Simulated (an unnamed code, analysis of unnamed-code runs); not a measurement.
**V_F (0) in a 48-atom cell of ScOF (P2_1/c)**

How does the lattice of ScOF (P2_1/c) respond to V_F at charge 0, and which states lie at the filling edge? The model is a cell of 48 host atoms with 1 F taken out.

Main program and level: unnamed code; plane-wave PAW DFT, LDA; relaxation and single points of a defect supercell.

## 1. Set-up

The cell holds 47 atoms: 16 Sc, 16 O and 15 F. Cell: a = 9.350 Å, b = 8.304 Å, c = 9.350 Å, α = 109.8°, β = 114.4°, γ = 108.8°. It derives from ScOF (space group P2_1/c). Nearest the centre at fractional (0.492, 0.800, 0.634): Sc11 at 2.10 Å, Sc14 at 2.15 Å, Sc1 at 2.22 Å, O21 at 2.52 Å, F43 at 2.53 Å, F46 at 2.69 Å, F45 at 2.69 Å, F37 at 2.73 Å.

Screening for the image-charge correction: ε∞ = principal values (3.32, 3.97, 4.06), ε0 = principal values (9.11, 14.46, 15.47), from a response run on this crystal (DFPT, PBEsol) at that run's own cell.

The cell's shortest repeat is 8.3 Å.

Spin is on, and the cell's moment is fixed at 1 μB.

## 2. Relaxing the atoms, LDA

Each atom starts 0.08 Å or so off its site in a random direction. Forces are taken at the zone centre alone. The electron count is odd, so at least one spin is unpaired; this run locks the moment at 1 μB.

q0_M1.relax_smeared/input.yaml reads:

```yaml
crystal:
  lattice:
    - [-5.9865333, 5.06681569, 5.09065811]
    - [4.1971441, -5.06681569, 5.0671011]
    - [5.9865333, 5.06681569, -5.09065811]
  atoms:
    - { symbol: Sc, position: [0.3795002, 0.49036002, 0.58164504] }
    - { symbol: Sc, position: [0.3795002, 0.99036002, 0.08164504] }
    - { symbol: Sc, position: [0.8795002, 0.49036002, 0.08164504] }
    - { symbol: Sc, position: [0.8795002, 0.99036002, 0.58164504] }
    - { symbol: Sc, position: [0.09128502, 0.25963998, 0.13914018] }
    - { symbol: Sc, position: [0.09128502, 0.75963998, 0.63914018] }
    - { symbol: Sc, position: [0.59128502, 0.25963998, 0.63914018] }
    - { symbol: Sc, position: [0.59128502, 0.75963998, 0.13914018] }
    - { symbol: Sc, position: [0.1204998, 0.00963998, 0.41835496] }
    - { symbol: Sc, position: [0.1204998, 0.50963998, 0.91835496] }
    - { symbol: Sc, position: [0.6204998, 0.00963998, 0.91835496] }
    - { symbol: Sc, position: [0.6204998, 0.50963998, 0.41835496] }
    - { symbol: Sc, position: [0.40871498, 0.24036002, 0.86085982] }
    - { symbol: Sc, position: [0.40871498, 0.74036002, 0.36085982] }
    - { symbol: Sc, position: [0.90871498, 0.24036002, 0.36085982] }
    - { symbol: Sc, position: [0.90871498, 0.74036002, 0.86085982] }
    - { symbol: O, position: [0.37908603, 0.27855367, 0.64574023] }
    - { symbol: O, position: [0.37908603, 0.77855367, 0.14574023] }
    - { symbol: O, position: [0.87908603, 0.27855367, 0.14574023] }
    - { symbol: O, position: [0.87908603, 0.77855367, 0.64574023] }
    - { symbol: O, position: [0.36718656, 0.47144633, 0.35053235] }
    - { symbol: O, position: [0.36718656, 0.97144633, 0.85053235] }
    - { symbol: O, position: [0.86718656, 0.47144633, 0.85053235] }
    - { symbol: O, position: [0.86718656, 0.97144633, 0.35053235] }
    - { symbol: O, position: [0.12091397, 0.22144633, 0.35425977] }
    - { symbol: O, position: [0.12091397, 0.72144633, 0.85425977] }
    - { symbol: O, position: [0.62091397, 0.22144633, 0.85425977] }
    - { symbol: O, position: [0.62091397, 0.72144633, 0.35425977] }
    - { symbol: O, position: [0.13281344, 0.02855367, 0.64946765] }
    - { symbol: O, position: [0.13281344, 0.52855367, 0.14946765] }
    - { symbol: O, position: [0.63281344, 0.02855367, 0.14946765] }
    - { symbol: O, position: [0.63281344, 0.52855367, 0.64946765] }
    - { symbol: F, position: [0.49153777, 0.30013395, 0.13429603] }
    - { symbol: F, position: [0.49153777, 0.80013395, 0.63429603] }
    - { symbol: F, position: [0.99153777, 0.30013395, 0.63429603] }
    - { symbol: F, position: [0.99153777, 0.80013395, 0.13429603] }
    - { symbol: F, position: [0.33416209, 0.44986605, 0.94140382] }
    - { symbol: F, position: [0.33416209, 0.94986605, 0.44140382] }
    - { symbol: F, position: [0.83416209, 0.44986605, 0.44140382] }
    - { symbol: F, position: [0.83416209, 0.94986605, 0.94140382] }
    - { symbol: F, position: [0.00846223, 0.19986605, 0.86570397] }
    - { symbol: F, position: [0.00846223, 0.69986605, 0.36570397] }
    - { symbol: F, position: [0.50846223, 0.19986605, 0.36570397] }
    - { symbol: F, position: [0.50846223, 0.69986605, 0.86570397] }
    - { symbol: F, position: [0.16583791, 0.05013395, 0.05859618] }
    - { symbol: F, position: [0.16583791, 0.55013395, 0.55859618] }
    - { symbol: F, position: [0.66583791, 0.05013395, 0.55859618] }
    - { symbol: F, position: [0.66583791, 0.55013395, 0.05859618] }
  supercell: [1, 1, 1]
  defects: [{ vacancy: 33 }]
basis:
  ecutwfc: 420
  xc_grid: 2
hamiltonian:
  xc: lda
kpoints:
  mp_grid: { grid: [1, 1, 1] }
magnetization:
  spin_polarized: true
  initial_magnetization: 1
  spin_locking: { lock_magnetization: hard }
scf:
  occupations: { method: fermi_dirac, width: 0.01 }
  max_iter: 100
output:
  forces: true
  charged_corrections:
    epsilon: [[3.33, 0.0, -0.09], [0.0, 4.06, 0.0], [-0.09, 0.0, 3.96]]
    static_epsilon: [[9.23, 0.0, -0.78], [0.0, 15.47, 0.0], [-0.78, 0.0, 14.34]]
relax:
  f_tol: 0.01
  max_steps: 80
  random_displacement: { amplitude: 0.08, seed: 8 }
checkpoint:
  write: "../q0_M1.relax_smeared.run"
  compress: false
  write_wavefunctions: true
  write_every: 100000
```

Run with:

```sh
$ dft run input.yaml --threads 4 --pin off --max-ram 7536MiB --backend cpu --events-out ev --progress --plain --runs-dir out
```

Numbers of over 12 decimals in the logs are rounded to 6 here.

What it wrote:

```text
[... repeated set-up lines and file paths are left out, and long positions are rounded to six places ...]
Engine: dft, x86_64-unknown-linux-gnu
Pseudopotentials: kind: paw
Pseudopotential: Sc, paw, valence charge 11, recommended cutoff 420 eV (normal), Sc.paw
Pseudopotential: O, paw, valence charge 6, recommended cutoff 420 eV (normal), O.paw
Pseudopotential: F, paw, valence charge 7, recommended cutoff 420 eV (normal), F.paw
Functional definition: SPW92
  exchange = slater_x
  correlation = pw_c
Crystal: 47 atoms, lattice volume = 523.915 Å³
Basis set: ecut = 420 eV, 10199 PW (Γ), exchange–correlation on 128×120×128 points (8 copies of the dense FFT grid, shifted against one another)
Bands: 236, of which v1, the nominal top of the filled ones, is band 189 counted from 1 (188 counted from 0)
Symmetry: 1 space group operations
k-points: 1
Non-local potential: Sc, projectors of the file, l = 0: 3, l = 1: 2, l = 2: 3, l = 3: 1
Non-local potential: O, projectors of the file, l = 0: 2, l = 1: 2, l = 2: 1
Non-local potential: F, projectors of the file, l = 0: 2, l = 1: 2, l = 2: 1
PAW form: soft (Blöchl's): semilocal exchange-correlation on the pseudo side does not see the compensation charge
PAW frozen core: Sc, regenerated for the run's functional, and the local potential with it (the file was generated under x = pbe(κ = 0.804, μ = 0.219515), c = pbe(β = 0.066725))
PAW frozen core: O, regenerated for the run's functional, and the local potential with it (the file was generated under x = pbe(κ = 0.804, μ = 0.219515), c = pbe(β = 0.066725))
PAW frozen core: F, regenerated for the run's functional, and the local potential with it (the file was generated under x = pbe(κ = 0.804, μ = 0.219515), c = pbe(β = 0.066725))
PAW one-centre angular grid: Sc, 590 points (default); XC on 64 Gauss nodes
PAW one-centre angular grid: O, 110 points (default); XC on 64 Gauss nodes
PAW one-centre angular grid: F, 110 points (default); XC on 64 Gauss nodes
Initial density: superposition of atomic densities (chi_scale 0.1, normalization cell, long waves kept (reshape's long-wave potential 0.34 eV rms))
Starting moments: Σ|m| = 1 μB on 47 of 47 sites
Initial wavefunctions: pseudopotential atomic-orbital guess
Functional: x = slater, c = lda
SCF iter   1: F=—  HF=-54272.462683 eV  |F-HF|=—  |Δ(HF+E_count)|=         —  Δρ=1.22e-1 (↑1.22e-1 ↓1.20e-1)  dr2=3.85e2  dr2_m=7.97e-2  M=1.000 μB ∫|m|=1.057 μB  β_m=0.30  ethr=3.10e-3  ⟨swp⟩=6.0  Hψ=1564  notcnv=0  defer=54
preconditioner: auto → Resta (q_TF=auto, 2.583 Å⁻¹)  ε∞=6.7  [insulator: Δε(μ)=0.663 eV  Ē_g=10.704 eV  σ=0.010 eV  W_gap=1.00  n_scr=152 (ndim 8)  ℏωp=25.6 eV  f_vac=0.000  D(μ)=0.00/eV (n_scr^D=0)  ε∞_Penn≈6.7]
spin=Collinear: Resta preconditioning applied to the charge; magnetization (m = ρ↑ − ρ↓) channel mixes plain (no charge-response kernel on spin).
SCF iter   2: F=—  HF=-54281.786383 eV  |F-HF|=—  |Δ(HF+E_count)|=    9.32e0  Δρ=3.14e-2 (↑3.14e-2 ↓3.08e-2)  dr2=6.01e1  dr2_m=3.79e-2  M=1.000 μB ∫|m|=1.032 μB  β_m=0.35  ethr=3.10e-3  ⟨swp⟩=4.0  Hψ=1026  notcnv=0  defer=84
SCF iter   3: F=—  HF=-54299.419492 eV  |F-HF|=—  |Δ(HF+E_count)|=    1.76e1  Δρ=1.94e-2 (↑1.89e-2 ↓1.94e-2)  dr2=2.10e1  dr2_m=1.69e-2  M=1.000 μB ∫|m|=1.032 μB  β_m=0.63  ethr=3.10e-3  ⟨swp⟩=3.5  Hψ=751  notcnv=0  defer=85
SCF iter   4: F=—  HF=-54310.008550 eV  |F-HF|=—  |Δ(HF+E_count)|=    1.06e1  Δρ=9.56e-3 (↑9.56e-3 ↓9.53e-3)  dr2=1.95e0  dr2_m=2.14e-3  M=1.000 μB ∫|m|=1.043 μB  β_m=0.64  ethr=3.10e-3  ⟨swp⟩=3.5  Hψ=816  notcnv=0  defer=84
SCF iter   5: F=—  HF=-54309.972154 eV  |F-HF|=—  |Δ(HF+E_count)|=   3.64e-2  Δρ=3.82e-3 (↑3.80e-3 ↓3.82e-3)  dr2=2.74e-1  dr2_m=9.42e-4  M=1.000 μB ∫|m|=1.033 μB  β_m=0.72  ethr=5.18e-4  ⟨swp⟩=4.5  Hψ=805  notcnv=0  defer=84
SCF iter   6: F=—  HF=-54310.319845 eV  |F-HF|=—  |Δ(HF+E_count)|=         —  Δρ=1.42e-3 (↑1.39e-3 ↓1.42e-3)  dr2=4.20e-2  dr2_m=8.91e-5  M=1.000 μB ∫|m|=1.028 μB  β_m=0.72  ethr=7.26e-5  ⟨swp⟩=6.0  Hψ=780  notcnv=0  defer=84
Mixer restart at iter 6: flushing history
SCF iter   7: F=—  HF=-54310.342043 eV  |F-HF|=—  |Δ(HF+E_count)|=   2.22e-2  Δρ=7.24e-4 (↑7.24e-4 ↓7.19e-4)  dr2=1.52e-2  dr2_m=1.24e-5  M=1.000 μB ∫|m|=1.027 μB  β_m=0.86  ethr=1.12e-5  ⟨swp⟩=2.0  Hψ=760  notcnv=0  defer=84
SCF iter   8: F=—  HF=-54310.344038 eV  |F-HF|=—  |Δ(HF+E_count)|=   2.00e-3  Δρ=6.43e-4 (↑6.39e-4 ↓6.43e-4)  dr2=6.63e-3  dr2_m=4.12e-7  M=1.000 μB ∫|m|=1.027 μB  β_m=0.78  ethr=4.04e-6  ⟨swp⟩=2.0  Hψ=724  notcnv=0  defer=84
SCF iter   9: F=—  HF=-54310.343224 eV  |F-HF|=—  |Δ(HF+E_count)|=   8.14e-4  Δρ=1.11e-4 (↑1.10e-4 ↓1.11e-4)  dr2=3.78e-4  dr2_m=5.95e-7  M=1.000 μB ∫|m|=1.027 μB  β_m=0.89  ethr=1.76e-6  ⟨swp⟩=2.0  Hψ=724  notcnv=0  defer=84
SCF iter  10: F=—  HF=-54310.343351 eV  |F-HF|=—  |Δ(HF+E_count)|=   1.26e-4  Δρ=3.44e-5 (↑3.44e-5 ↓3.41e-5)  dr2=2.33e-5  dr2_m=3.27e-8  M=1.000 μB ∫|m|=1.027 μB  β_m=0.92  ethr=1.00e-7  ⟨swp⟩=2.0  Hψ=719  notcnv=0  defer=84
SCF iter  11: F=—  HF=-54310.343349 eV  |F-HF|=—  |Δ(HF+E_count)|=   1.21e-6  Δρ=2.11e-5 (↑2.11e-5 ↓2.08e-5)  dr2=5.85e-6  dr2_m=6.01e-9  M=1.000 μB ∫|m|=1.027 μB  β_m=0.83  ethr=6.18e-9  ⟨swp⟩=2.0  Hψ=721  notcnv=0  defer=84
SCF iter  12: F=—  HF=-54310.343352 eV  |F-HF|=—  |Δ(HF+E_count)|=   2.53e-6  Δρ=5.53e-6 (↑5.49e-6 ↓5.53e-6)  dr2=4.27e-7  dr2_m=9.01e-10  M=1.000 μB ∫|m|=1.027 μB  β_m=0.81  ethr=1.55e-9  ⟨swp⟩=2.0  Hψ=721  notcnv=0  defer=84
SCF iter  13: F=-54310.343352 eV  HF=-54310.343352 eV  |F-HF|=1.15e-8  |Δ(HF+E_count)|=   9.37e-8  Δρ=1.33e-6 (↑1.31e-6 ↓1.33e-6)  dr2=4.89e-8  dr2_m=6.39e-11  M=1.000 μB ∫|m|=1.027 μB  ethr=1.13e-10  ⟨swp⟩=1.0  Hψ=1201  notcnv=0
SCF 1 converged in 13 iterations: F = -54310.343352 eV  dr2 = 4.89e-8
  greatest PAW one-centre occupation: 0.998 electrons in one spin orbital (limit 2), on the Sc atom at site 9 (counted from 0), in its partial waves of l = 0
relax step   1: F+E_penalty+E_count = -54310.34335205 eV  Δ(F+E_penalty+E_count) = +0.000e0 eV  max|allowed force component| = 2.687e0 eV/Å  Δτ_max = 0.0000 Å  (13 SCF iters, dr2 threshold 2.50e-6 eV, accepted)
[... the SCF cycles and remarks between the steps are left out from here to the last step ...]
relax step   2: F+E_penalty+E_count = -54312.07356946 eV  Δ(F+E_penalty+E_count) = -1.730e0 eV  max|allowed force component| = 1.132e0 eV/Å  Δτ_max = 0.0995 Å  (7 SCF iters, dr2 threshold 1.00e-4 eV, accepted)
relax step   3: F+E_penalty+E_count = -54312.49673899 eV  Δ(F+E_penalty+E_count) = -4.232e-1 eV  max|allowed force component| = 9.839e-2 eV/Å  Δτ_max = 0.0764 Å  (6 SCF iters, dr2 threshold 8.01e-5 eV, accepted)
relax step   4: F+E_penalty+E_count = -54312.49983122 eV  Δ(F+E_penalty+E_count) = -3.092e-3 eV  max|allowed force component| = 3.303e-2 eV/Å  Δτ_max = 0.0449 Å  (7 SCF iters, dr2 threshold 6.05e-7 eV, accepted)
relax step   5: F+E_penalty+E_count = -54312.50205755 eV  Δ(F+E_penalty+E_count) = -2.226e-3 eV  max|allowed force component| = 2.475e-2 eV/Å  Δτ_max = 0.0403 Å  (7 SCF iters, accepted)
SCF iter   1: F=—  HF=-54312.501280 eV  |F-HF|=—  |Δ(HF+E_count)|=         —  Δρ=2.18e-4 (↑2.18e-4 ↓2.06e-4)  dr2=5.16e-4  dr2_m=2.28e-6  M=1.000 μB ∫|m|=1.030 μB  β_m=0.65  ethr=1.12e-6  ⟨swp⟩=4.0  Hψ=1032  notcnv=0  defer=82
SCF iter   2: F=—  HF=-54312.502374 eV  |F-HF|=—  |Δ(HF+E_count)|=   1.09e-3  Δρ=6.75e-5 (↑6.75e-5 ↓6.45e-5)  dr2=4.77e-5  dr2_m=2.66e-7  M=1.000 μB ∫|m|=1.030 μB  β_m=0.59  ethr=1.37e-7  ⟨swp⟩=2.0  Hψ=740  notcnv=0  defer=82
SCF iter   3: F=—  HF=-54312.502361 eV  |F-HF|=—  |Δ(HF+E_count)|=   1.23e-5  Δρ=1.81e-5 (↑1.79e-5 ↓1.81e-5)  dr2=2.98e-6  dr2_m=1.21e-8  M=1.000 μB ∫|m|=1.030 μB  β_m=0.66  ethr=1.26e-8  ⟨swp⟩=2.0  Hψ=716  notcnv=0  defer=82
SCF iter   4: F=—  HF=-54312.502362 eV  |F-HF|=—  |Δ(HF+E_count)|=   5.47e-7  Δρ=6.67e-6 (↑6.67e-6 ↓6.55e-6)  dr2=5.85e-7  dr2_m=1.89e-9  M=1.000 μB ∫|m|=1.030 μB  β_m=0.70  ethr=7.91e-10  ⟨swp⟩=2.5  Hψ=690  notcnv=0  defer=82
SCF iter   5: F=—  HF=-54312.502362 eV  |F-HF|=—  |Δ(HF+E_count)|=   7.92e-8  Δρ=1.38e-6 (↑1.37e-6 ↓1.38e-6)  dr2=4.75e-8  dr2_m=4.89e-10  M=1.000 μB ∫|m|=1.030 μB  β_m=0.80  ethr=1.55e-10  ⟨swp⟩=2.5  Hψ=691  notcnv=0  defer=82
SCF iter   6: F=-54312.502362 eV  HF=-54312.502362 eV  |F-HF|=8.19e-9  |Δ(HF+E_count)|=   1.43e-8  Δρ=7.12e-7 (↑7.12e-7 ↓6.12e-7)  dr2=1.13e-8  dr2_m=1.03e-10  M=1.000 μB ∫|m|=1.030 μB  ethr=1.26e-11  ⟨swp⟩=2.0  Hψ=1199  notcnv=0
SCF 6 converged in 6 iterations: F = -54312.502362 eV  dr2 = 1.13e-8
relax step   6: F+E_penalty+E_count = -54312.50236195 eV  Δ(F+E_penalty+E_count) = -3.044e-4 eV  max|allowed force component| = 2.008e-3 eV/Å  Δτ_max = 0.0095 Å  (6 SCF iters, accepted)
NSCF: frozen V_eff on 1 k-points
the band table was solved once a step of the walk had ended and its energy, with any forces and stress, was formed, with the checks that follow a solve (1911 applications of the Hamiltonian). They found nothing against the state; [...]
SCF converged after 6 iterations
Stability checked in part: among states of this total moment the steps that led to this state did not find it unstable. No probe was made; neither looks for a lower state of another moment (fixed_total_moment; see scf.lower_state_search)
Magnetization: 1.0000 μB (189.0000 up, 188.0000 down)
Absolute magnetization: 1.0310 μB (∫|ρ↑−ρ↓|, with the PAW one-centre terms)
Spin contamination: 0.0008 ħ² per cell (⟨S²⟩ above its minimum at these occupations)
Per-site moments (μB) at R_I (Å): [(0.067877, 0.839910), (0.00231975, 0.839901), (0.000932159, 0.841713), [... 44 left out ...]
Free energy (F): -54312.502362 eV
Harris-Foulkes:  -54312.502362 eV  (|F-HF|=8.19e-9)
Internal energy: -54312.502362 eV  (E = F + TS)
E sigma→0 (E₀):  -54312.502362 eV
Fermi energy:    11.445554 (↑ 11.636287, ↓ 9.655944) eV
--- Per-component energies (eV) ---
  E_band       = -2755.039751
  E_kinetic    = 10129.360910
  E_local      = -25933.550114  (includes V_loc(G=0)·N_el)
  E_nonlocal   = 3246.488232
  E_hartree    = 9182.834095
  E_xc         = -4026.883882
  E_vxc        = -5124.850209  (∫ρ·V_xc dr)
  E_paw        = -19709.798459  (= ΣΔE_a)
  E_vpaw       = -3438.225366  (= ΣTr[D̂ρ^β])
  E_aug_tail   = 0.071431  (compensation charges beyond the density's cutoff)
  E_ewald      = -27209.152859
  E_core_change = 8.128284  (= ΣΔE_core)
  E_smearing   = -0.000000  (= −TS)
  E_closure    = -0.000000  (closes the sum)
  Σ components = -54312.502362   (vs F -54312.502362, Δ=0.00e0)
--- Forces (eV/Å), atoms counted from 1 ---
  atom   1  Sc    -0.00189525     0.00026142    -0.00020513
  atom   2  Sc    -0.00004484     0.00051349     0.00062268
  [... 8 atoms left out ...]
  atom  11  Sc     0.00116170     0.00072403     0.00116483
  [... 2 atoms left out ...]
  atom  14  Sc    -0.00044954     0.00172439     0.00022765
  [... 6 atoms left out ...]
  atom  21  O     -0.00014779    -0.00095151    -0.00074578
  [... 5 atoms left out ...]
  atom  27  O     -0.00000172    -0.00163807    -0.00061010
  [... 9 atoms left out ...]
  atom  37  F      0.00093577    -0.00035679    -0.00038158
  [... 1 atom left out ...]
  atom  39  F     -0.00044637     0.00022861    -0.00047905
  [... 3 atoms left out ...]
  atom  43  F      0.00050968    -0.00010545    -0.00025960
  [... 1 atom left out ...]
  atom  45  F      0.00093143    -0.00120393     0.00049210
  atom  46  F     -0.00017819     0.00015079     0.00014308
  [... 1 atom left out ...]
  max |Σ_I F_I| component: 1.33e-5 eV/Å
--- Band table (eV) ---
  k-point 0 ↑: bands = ["-39.0047", "-38.9899", "-38.9758", "-38.9644", [... 228 left out ...] "14.0895", "14.1250", "14.2443", "14.2658"]
  k-point 0 ↓: bands = ["-39.0004", "-38.9846", "-38.9727", "-38.9619", [... 228 left out ...] "14.1106", "14.1628", "14.2956", "14.3163"]
--- Relaxed structure (6 steps of the walk, 6 accepted, 0 SCFs on fresh bases) ---
  F+E_penalty+E_count = -54312.50236195 eV   max|allowed force component| = 2.008e-3 eV/Å
  atoms:
    - { symbol: Sc, position: [0.378275, 0.486746, 0.583530] }
    - { symbol: Sc, position: [0.379580, 0.990610, 0.081172] }
    [... 8 atoms left out ...]
    - { symbol: Sc, position: [0.622245, 0.010294, 0.920750] }
    [... 2 atoms left out ...]
    - { symbol: Sc, position: [0.407764, 0.739678, 0.356423] }
    [... 6 atoms left out ...]
    - { symbol: O, position: [0.369310, 0.482118, 0.359710] }
    [... 5 atoms left out ...]
    - { symbol: O, position: [0.621620, 0.219022, 0.853683] }
    [... 9 atoms left out ...]
    - { symbol: F, position: [0.332689, 0.947578, 0.437052] }
    [... 1 atom left out ...]
    - { symbol: F, position: [0.834311, 0.951133, 0.938898] }
    [... 3 atoms left out ...]
    - { symbol: F, position: [0.510973, 0.704009, 0.864078] }
    [... 1 atom left out ...]
    - { symbol: F, position: [0.166863, 0.548413, 0.560802] }
    - { symbol: F, position: [0.664499, 0.046042, 0.559691] }
    [... 1 atom left out ...]
```

Elapsed: 20 s, on 4 threads of Intel Xeon 6975P-C (Granite Rapids), shared host; peak memory 1.2 GiB.

Step by step:

```
step  energy less that of the first step (eV)  largest force component (eV/Å)
   1                                   0.0000                          2.6867
   2                                  -1.7302                          1.1321
   3                                  -2.1534                          0.0984
   4                                  -2.1565                          0.0330
   5                                  -2.1587                          0.0247
   6                                  -2.1590                          0.0020
```

The atoms that moved most (Å, from the sites as typed, ahead of the random displacement, the mean shift of all atoms taken out):

```
atom      dx      dy      dz  length
 O21   0.092   0.001   0.021   0.094
 F43  -0.003  -0.019   0.045   0.049
 F36  -0.023  -0.029   0.031   0.048
 F33   0.029  -0.026  -0.025   0.047
 Sc1   0.008   0.019  -0.031   0.038
Sc14  -0.019  -0.026   0.017   0.037
 F46   0.002   0.017  -0.030   0.035
 F44   0.022   0.022  -0.016   0.035
```

The largest force component ends at 0.0020 eV/Å, within the tolerance of 0.01 eV/Å. The energy fell by 2.16 eV, counted from the randomly displaced start.

Neighbours of the ideal centre at the end:

```
atom  distance (Å)
Sc11         2.113
Sc14         2.190
 Sc1         2.257
 O21         2.430
 F43         2.494
 F46         2.654
 F45         2.697
 F39         2.722
 F37         2.748
```

[end of part 1 of 2]

[Logs are printed without paths, hosts, clocks, repeated set-up lines and the standing remarks that a program may print on its own settings, such as how far it seeks lower states.]

[Hosts, paths, dates, database ids (printed as entryN), source tags and the programs' standing remarks are cut or masked in the printed files.]

[A defect's name tells the site on which it was built; relaxed atoms can leave that site.]

[For some hosts the program warned that the k-mesh of the response run may be too coarse for force constants and the static dielectric constant; such warnings are not shown here.]
